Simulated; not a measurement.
# Phonon-limited resistivity of CoPtO2 (R-3m), part 2 of 2

Wanted: the electron–phonon coupling λ, α²F(ω) and the phonon-limited resistivity of CoPtO2 (R-3m), on meshes from cheap to dear.

DFT PBE, scalar-relativistic, plane waves, PAW.

So far, coupling constant λ: step 5 (coupling and resistivity: q 2×2×2, k 6×6×6, scattering …) 0.0701. Also log mean phonon energy ħω_log (meV): step 5 17.5. The relaxed cell has a = 2.853, c = 17.917 Å (conventional setting).

**6. Electron–phonon run: q 3×3×3, k 9×9×9, scattering 18×18×18**

The next rung changes the q mesh, which sets the reach of the force constants and couplings; the k mesh of the density and its response; the scattering mesh, which samples the Fermi surface; the phonon self-energy between the q points, now taken in.

File input.yaml:

```yaml
crystal:
  lattice:
    - [1.4266605111, 0.8236828302, 5.9721940425]
    - [-1.4266605111, 0.8236828302, 5.9721940425]
    - [0.0, -1.6473656603, 5.9721940425]
  atoms:
    - { symbol: Co, position: [0.5, 0.5, 0.5] }
    - { symbol: Pt, position: [0.0, 0.0, 0.0] }
    - { symbol: O, position: [0.8876309617, 0.8876309617, 0.8876309617] }
    - { symbol: O, position: [0.1123690383, 0.1123690383, 0.1123690383] }
kpoints:
  mp_grid: { grid: [9, 9, 9] }
hamiltonian:
  xc: pbe
scf:
  occupations: { method: methfessel_paxton, width: 0.2 }
output:
  eigenvalues: true
phonons:
  method: dfpt
  qmesh: [3, 3, 3]
  temperatures: { t_max: 1000, t_step: 50 }
  qpath:
    path:
      - [[0.0, 0.0, 0.0], [0.5, 0.5, 0.5], [0.82065212, 0.17934788, 0.5]]
      - [[0.5, -0.17934788, 0.17934788], [0.5, 0.0, 0.0], [0.0, 0.0, 0.0], [0.33967394, -0.33967394, 0.0]]
      - [[0.66032606, 0.0, 0.33967394], [0.5, 0.0, 0.5], [0.0, 0.0, 0.0]]
    npoints: 10
  electrical_resistivity:
    mesh: [18, 18, 18]
    temperatures: [20.0, 50.0, 80.0, 100.0, 150.0, 200.0, 273.0, 300.0, 400.0, 500.0, 600.0, 800.0]
  superconductivity: { mesh: [18, 18, 18] }
```

Run with:

```sh
dft run input.yaml --threads 4 --pin off --max-ram 16384MiB --backend cpu --events-out ev --progress --plain --runs-dir out
```

It took 40 min on 4 threads of Arm Neoverse V2, shared host; peak memory 5.9 GiB; 2.6 h of CPU time.

Numbers from this step:

| Item | Value |
| --- | --- |
| zero point energy | 0.2937 eV/cell |
| highest frequency, solved or plainly interpolated | 674.8 cm⁻¹ |
| Debye temperature (second moment) | 826 K |
| resistivity at 300 K | 85.04 μΩ cm, mean of the axes |
| coupling constant λ | 0.06324 |
| density of states at the Fermi level | 0.1791 states/eV a spin and cell |
| log mean phonon energy ħω_log | 16.08 meV |
| transport coupling constant λ_tr | 0.07535, 0.07535, 0.03021 (xx, yy, zz) |
| Drude plasma energy | 5.039, 5.039, 0.3318 eV (xx, yy, zz) |
| resistivity times mean free path | 17.61, 17.61, 1517 × 10⁻¹⁶ Ω m² (xx, yy, zz) |
| second-moment phonon energy ħω₂ | 20.74 meV |

Solved on the 3×3×3 mesh alone; all other wavevectors are interpolated. The phonon branches at the labelled points (cm⁻¹):

```
     point  branch 1  branch 2  branch 3  branch 4  branch 9  branch 10  branch 11  branch 12
         Γ         0         0         0       157       641        641        662        675
   halfway        38        38        97       134       626        626        662        670
         T        84        84        87        87       605        605        657        670
   halfway       103       121       148       200       571        589        642        665
        H2       136       138       162       306       572        593        625        632
jump to H0       136       138       162       306       572        593        625        632
   halfway       118       152       158       298       566        570        618        649
         L       106       153       158       269       552        573        616        664
   halfway        82       102       124       206       600        616        642        670
         Γ         0         0         0       157       641        641        662        675
   halfway        91       115       131       234       597        613        632        666
        S0       135       139       162       306       570        592        626        630
jump to S2       135       139       162       306       570        592        626        630
   halfway       117       144       161       304       570        609        617        659
         F       105       146       161       277       574        610        621        673
   halfway        82       103       131       207       607        616        639        671
         Γ         0         0         0       157       641        641        662        675
```

The Eliashberg function α²F has structure finer than the step of the table below, so its rows give means over 2 meV, whole bins alone (the curve runs from 0.327 to 83.5 meV). Peaks (meV: height): α²F 14.7: 0.0782, 18.0: 0.0896, 82.8: 0.0297; α²F tr 14.7: 0.0964, 18.0: 0.0545, 82.8: 0.0152.

The Eliashberg function α²F by phonon energy; means over each step:

| phonon energy (meV) | α²F | α²F tr |
| --- | --- | --- |
| 2 | 1.9e-5 | 1.3e-6 |
| 4 | 1.8e-4 | 8.7e-5 |
| 6 | 5.3e-4 | 2.9e-4 |
| 8 | 0.00143 | 0.00124 |
| 10 | 0.00576 | 0.00665 |
| 12 | 0.0229 | 0.0281 |
| 14 | 0.0583 | 0.0698 |
| 16 | 0.0536 | 0.0501 |
| 18 | 0.0684 | 0.0423 |
| 20 | 0.0149 | 0.0121 |
| 22 | 2.0e-4 | 2.0e-4 |
| 24 | 2.0e-4 | 2.0e-4 |
| 26 | 2.4e-4 | 2.0e-4 |
| 28 | 3.0e-4 | 2.8e-4 |
| 30 | 9.0e-4 | 3.6e-4 |
| 32 | 0.00614 | 0.00172 |
| 34 | 0.00412 | 0.00220 |
| 36 | 0.00178 | 0.00222 |
| 38 | 0.00203 | 0.00286 |
| 40 | 4.1e-4 | 5.4e-4 |
| 42 | 3.0e-4 | 3.1e-4 |
| 44 | 3.0e-4 | 3.0e-4 |
| 46 | 3.8e-4 | 5.0e-4 |
| 48 | 6.9e-4 | 9.8e-4 |
| 50 | 3.2e-4 | 5.4e-4 |
| 52 | 2.0e-5 | 3.9e-5 |
| 54 | 0 | 0 |
| 56 | 0 | 0 |
| 58 | 1.0e-5 | 1.0e-5 |
| 60 | 3.9e-4 | 5.0e-4 |
| 62 | 7.3e-4 | 9.2e-4 |
| 64 | 7.5e-4 | 8.9e-4 |
| 66 | 9.4e-4 | 0.00120 |
| 68 | 6.9e-4 | 8.8e-4 |
| 70 | 0.00155 | 0.00234 |
| 72 | 0.00112 | 0.00156 |
| 74 | 0.00142 | 0.00175 |
| 76 | 0.00312 | 0.00441 |
| 78 | 0.00402 | 0.00506 |
| 80 | 0.00316 | 0.00348 |
| 82 | 0.0109 | 0.00712 |

Resistivity, by row:

```
T (K)  ρ_xx (μΩ cm)      ρ_yy    ρ_zz  ρ by Ziman's lowest order, mean  ρ by relaxation times, mean  within 2 % of the coarser mesh
   20      0.001649  0.001649  0.3189                           0.2552                       0.1125                              no
   50        0.1655    0.1655   12.75                            7.124                        4.402                              no
   80         0.552     0.552   39.13                            18.63                        13.51                              no
  100        0.8195    0.8195   58.51                            26.65                        20.18                              no
  150         1.469     1.469   107.8                             46.8                        37.09                              no
  200         2.112     2.112   156.9                            66.59                        53.89                              no
  273         3.049     3.049   224.9                            93.43                        77.16                              no
  300         3.395     3.395   248.3                            102.6                        85.19                              no
  400          4.67      4.67   325.8                            133.4                        111.8                              no
  500         5.962     5.962     389                            163.8                        133.7                              no
  600         7.289     7.289   439.3                            199.4                        151.2                              no
  800         10.01     10.01   511.1                            292.6                        176.5                              no
```

Some points of the scattering mesh along the symmetry lines, up to three branches each (those of largest λ), at most 39 rows; the frequencies are those of the scattering step, which can differ from the solved and plainly interpolated ones; single rows converge slowly. Mode couplings:

```
    q1      q2      q3  branch  ħω (meV)      λ_q  half width (meV)
0.3333  0.3333  0.3333       5     15.06   0.0571           0.00729
0.3333  0.3333  0.3333       6     32.46   0.0929             0.055
0.3333  0.3333  0.3333      12     82.79   0.0106            0.0409
   0.5       0       0       1     13.73  0.00477           5.07e-4
   0.5       0       0       3     20.17  0.00547           0.00125
   0.5       0       0       5     37.23  8.42e-4           6.57e-4
0.3333       0  0.3333       1     11.84  0.00981           7.73e-4
0.3333       0  0.3333       2     15.97  0.00957           0.00137
0.3333       0  0.3333       3     18.69  0.00698           0.00137
```

The Eliashberg function α²F has structure finer than the step of the table below, so its rows give means over 2.5 meV, whole bins alone (the curve runs from 0.327 to 83.5 meV). Peaks (meV: height): α²F 14.73: 0.0782, 18.00: 0.0896, 82.82: 0.0297; Co 17.35: 0.0014, 31.75: 0.0061, 37.64: 0.0022, 82.82: 8.0e-4; Pt 14.73: 0.0764, 18.00: 0.0871; O 82.82: 0.0288.

The Eliashberg function α²F by phonon energy; means over each step:

```
phonon energy (meV)      α²F       Co       Pt        O
                2.5   4.8e-5        0   2.2e-5        0
                5.0   3.3e-4   6.7e-5   2.5e-4   1.4e-5
                7.5  0.00111   1.4e-4   8.6e-4   1.1e-4
               10.0  0.00606   3.5e-4  0.00541   3.0e-4
               12.5   0.0306   5.0e-4   0.0295   6.6e-4
               15.0   0.0623   6.7e-4   0.0607   9.5e-4
               17.5   0.0641   1.0e-3   0.0620  0.00113
               20.0   0.0164   2.0e-4   0.0158   3.3e-4
               22.5   2.0e-4   1.0e-4        0   3.3e-5
               25.0   2.1e-4   1.8e-4        0   1.0e-4
               27.5   2.9e-4   2.0e-4        0   1.0e-4
               30.0  0.00122   9.7e-4   2.8e-5   2.5e-4
               32.5  0.00600  0.00460   5.6e-4   8.6e-4
               35.0  0.00260  0.00193   3.7e-4   3.3e-4
               37.5  0.00207  0.00176   9.1e-5   2.2e-4
               40.0   4.9e-4   4.0e-4   4.1e-6   7.8e-5
               42.5   3.0e-4   2.0e-4        0        0
               45.0   3.2e-4   2.4e-4        0   1.7e-5
               47.5   6.3e-4   5.6e-4        0   1.0e-4
               50.0   3.2e-4   3.0e-4        0   1.4e-5
               52.5   5.7e-6   5.7e-6        0        0
               55.0        0        0        0        0
               57.5   3.1e-6        0        0        0
               60.0   3.9e-4   4.1e-5        0   3.2e-4
               62.5   7.3e-4   8.9e-5        0   6.3e-4
               65.0   8.6e-4   5.0e-5        0   8.0e-4
               67.5   8.0e-4   5.6e-5        0   7.8e-4
               70.0  0.00142   1.2e-4        0  0.00127
               72.5  0.00113   1.5e-4        0   9.8e-4
               75.0  0.00180   2.3e-4        0  0.00153
               77.5  0.00438   2.5e-4   2.6e-5  0.00408
               80.0  0.00323   2.1e-4        0  0.00295
```

λ by element:

```csv
share in the modes' patterns,λ
Co,0.002892
Pt,0.05721
O,0.003132
```

λ by pair of elements:

| motions of the sites of | λ |
| --- | --- |
| Co-Co | 0.002007 |
| Co-Pt | 6.14e-4 |
| Co-O | 3.82e-4 |
| Pt-Pt | 0.05556 |
| Pt-O | 0.001516 |
| O-O | 0.003161 |

Largest shares of lambda; single rows converge slowly. Strongest modes:

```csv
q1,q2,q3,star,branch,ħω (meV),λ_q,half width (meV)
0.05556,0.2778,-0.1667,12,1,12.82,0.167,0.01544
0.1111,0.3333,-0.1111,12,1,12.93,0.1649,0.01552
0.05556,-0.3889,-0.1667,12,1,13.1,0.1617,0.01561
0,0.2222,0.4444,12,1,13.31,0.1576,0.01571
0.05556,0.4444,-0.1667,12,1,15.12,0.1564,0.02011
0,0.2222,-0.3889,12,1,15.14,0.1553,0.02003
0.05556,0.2778,-0.3333,12,1,15.18,0.1537,0.01993
0.05556,0.2778,-0.5,12,1,13.53,0.1533,0.01579
```

300 K. Table of cumulative share of the conductivity by mean free path:

| mean free path (nm) | along x | along z |
| --- | --- | --- |
| 10 | 0.00282 | 9.8e-6 |
| 11.2 | 0.00294 | 2.7e-5 |
| 12.6 | 0.00298 | 1.0e-4 |
| 14.1 | 0.00298 | 1.3e-4 |
| 15.8 | 0.00299 | 2.4e-4 |
| 17.8 | 0.00299 | 4.5e-4 |
| 19.9 | 0.00599 | 0.00129 |
| 22.4 | 0.00894 | 0.00348 |
| 25.1 | 0.0170 | 0.00764 |
| 28.2 | 0.0237 | 0.0138 |
| 31.6 | 0.0369 | 0.0272 |
| 35.5 | 0.0657 | 0.0537 |
| 39.8 | 0.0962 | 0.102 |
| 44.7 | 0.121 | 0.166 |
| 50.1 | 0.227 | 0.293 |
| 56.2 | 0.634 | 0.505 |
| 63.1 | 0.862 | 0.698 |
| 70.8 | 0.909 | 0.833 |
| 79.4 | 0.969 | 0.909 |
| 89.1 | 0.996 | 0.946 |
| 100 | 0.997 | 0.991 |

Resistivity by mesh:

```
    mesh  T (K)  mean rho (μΩ cm)
18x18x18     20            0.1074
18x18x18    300             85.04
18x18x18    800               177
   9x9x9     20           0.02026
   9x9x9    300             19.26
   9x9x9    800             60.96
```

Rigid bands, phonons held. The density of states per spin and coupling constant by shift of the Fermi level:

```csv
shift of the Fermi level (eV),N (states/eV a spin),λ
-0.251,0.334,0.130
-0.236,0.334,0.130
-0.225,0.332,0.129
-0.209,0.329,0.127
-0.199,0.326,0.125
-0.183,0.325,0.124
-0.168,0.316,0.121
-0.157,0.307,0.117
-0.141,0.293,0.112
-0.131,0.282,0.107
-0.115,0.268,0.102
-0.100,0.250,0.0946
-0.089,0.238,0.0899
-0.073,0.221,0.0832
-0.063,0.210,0.0790
-0.047,0.198,0.0743
-0.031,0.191,0.0704
-0.021,0.187,0.0679
-0.005,0.181,0.0644
0.005,0.178,0.0625
0.021,0.178,0.0604
0.031,0.178,0.0592
0.047,0.181,0.0573
0.063,0.185,0.0553
0.073,0.190,0.0540
0.089,0.199,0.0523
0.100,0.205,0.0514
0.115,0.217,0.0503
0.131,0.228,0.0494
0.141,0.236,0.0490
0.157,0.247,0.0485
0.168,0.255,0.0483
0.183,0.282,0.0489
0.199,0.304,0.0496
0.209,0.323,0.0502
0.225,0.37,0.0511
0.236,0.491,0.0531
0.251,0.528,0.0572
```

No LO-TO term; unit eigenvectors of the mass-weighted matrix. Modes at Γ, with each element's share of the kinetic energy:

```
mode  frequency (cm⁻¹)  symmetry  Co %  Pt %  O %
   1               0.0   unnamed    21    68   11
   2               0.0   unnamed    21    68   11
   3               0.0   unnamed    21    68   11
   4             157.1        Eu    54    31   14
   5             157.1        Eu    54    31   14
   6             282.0       A2u    63    30    7
   7             478.0        Eg     0     0  100
   8             478.0        Eg     0     0  100
   9             641.3        Eu    25     1   74
  10             641.3        Eu    25     1   74
  11             662.1       A2u    16     2   82
  12             674.8       A1g     0     0  100
```

Displacements in mode 5 (157.1 cm⁻¹), the largest set to 1:
```
Co1  0.14  1.00  0.00
Pt2 -0.06 -0.42  0.00
O3   0.10  0.70  0.00
O4   0.10  0.70  0.00
```

Displacements in mode 10 (641.3 cm⁻¹), the largest set to 1:
```
Co1  0.00 -0.43  0.00
Pt2  0.00 -0.03  0.00
O3   0.00  1.00  0.00
O4   0.00  1.00  0.00
```

Harmonic. Thermo, by row:

```
T (K)  F_vib (meV/atom)  S (J/mol-atom/K)  C_V (J/mol-atom/K)
    0             73.41                 0                   0
   50             73.26             1.122               2.733
  100             71.87              4.37               6.928
  150              68.7             7.867               10.51
  200             63.72             11.34               13.68
  250             56.97             14.68               16.21
  300             48.54             17.81               18.11
  350             38.55             20.71               19.51
  400             27.12             23.39               20.56
  450             14.35             25.86               21.34
  500              0.35             28.14               21.95
  550            -14.79             30.25               22.41
  600            -30.98             32.22               22.78
  650            -48.16             34.05               23.08
  700            -66.26             35.77               23.32
  750            -85.22             37.39               23.52
  800              -105             38.91               23.68
  850            -125.5             40.35               23.82
  900            -146.8             41.72               23.93
  950            -168.8             43.01               24.03
 1000            -191.4             44.25               24.12
```

By its own test the run is not converged in the mesh. λ = 0.0632 and 85.0 μΩ cm at 300 K, against 0.0701 and 59.0 in the run with q 2×2×2, k 6×6×6, scattering 12×12×12 (-9.8 % and +44.2 %). The run's own test puts 80 % between its two finest meshes on the component of the resistivity at 300 K that moves most, more than that change. By the run's own test λ moves by 31 % between its two finest scattering meshes.

**7. What came out**

```
run                                             : PBE, q 3×3×3, k 9×9×9, scattering 18×18×18
coupling constant λ                             : 0.0632
log mean phonon energy ħω_log                   : 16.1 meV
states at the Fermi level                       : 0.179 states/eV/spin/cell
resistivity at 300 K                            : 3.40, 3.40, 248 μΩ cm (xx, yy, zz)
Drude plasma energy                             : 5.04, 5.04, 0.332 eV (xx, yy, zz)
resistivity times mean free path                : 17.6, 17.6, 1517 × 10⁻¹⁶ Ω m² (xx, yy, zz)
change between its two finest scattering meshes : λ 31 %, resistivity at 300 K 80 %
time of that run                                : 40 min
```

What this shows: On the last rung that gave a resistivity at the base settings (q 3×3×3, k 9×9×9, scattering 18×18×18), CoPtO2 (R-3m) has λ = 0.063 and a phonon-limited resistivity of 85.0 μΩ cm at 300 K. The coupling constant from the curve is λ = 0.063; modes below 16.0 meV give half. The coupling is weak (λ = 0.063), so phonons raise the electrons' mass at the Fermi surface by about 6.3 %, if this value holds on finer meshes. By the run's own test λ moves by 31 % between the two scattering meshes. Values of ρ(T) under 50 K rest on the softest modes, mostly interpolated ones, and are the least sure of the table. The high-temperature form ρ = 2π k_B T λ_tr/(ħ ε₀ ω_p²) gives 3.58 μΩ cm along x at 300 K, against 3.40 from the Boltzmann equation. Conduction is anisotropic: the resistivity differs by a factor of 73 between the axes. By their share in the modes' patterns, Pt atoms take 90 % of λ. The three lowest branches give 94 % of λ. By the run's own test, which takes the component that moves most, the resistivity at 300 K moves by 80 % between its two finest scattering meshes, so it is not converged. In the run quoted no mode is imaginary at the wavevectors of the 3×3×3 mesh; wavevectors off that mesh are interpolated. Only scattering by harmonic phonons counts; impurities, grain boundaries and thermal expansion are left out. Spin–orbit coupling, left out here, matters for Pt. The phonon runs are not spin-polarised.

Computed beside measured:

| quantity | measured | q 2×2×2, fine 12×12×12 | q 3×3×3, fine 18×18×18 |
| --- | --- | --- | --- |
| in-plane resistivity at 300 K (computed: phonon part alone; the measured value holds the sample's residual resistivity) (μΩ cm) | 2.1 | 3.73 (+77.4 %) | 3.40 (+61.7 %) |

Measured values from arxiv:1510.02439 (2015).

**Verdict.** For the in-plane resistivity at 300 K, of the levels listed nearest comes q 3×3×3, fine 18×18×18 (+61.7 %) and farthest q 2×2×2, fine 12×12×12 (+77.4 %). The magnetic state of these runs (no moments) need not be that of the sample, so the match is not graded. Limits of convergence are named above.

[Logs are printed without paths, hosts, clocks, repeated set-up lines and the standing remarks that a program may print on its own settings, such as how far it seeks lower states.]

[Hosts, paths, dates, database ids (printed as entryN), source tags and the programs' standing remarks are cut or masked in the printed files.]
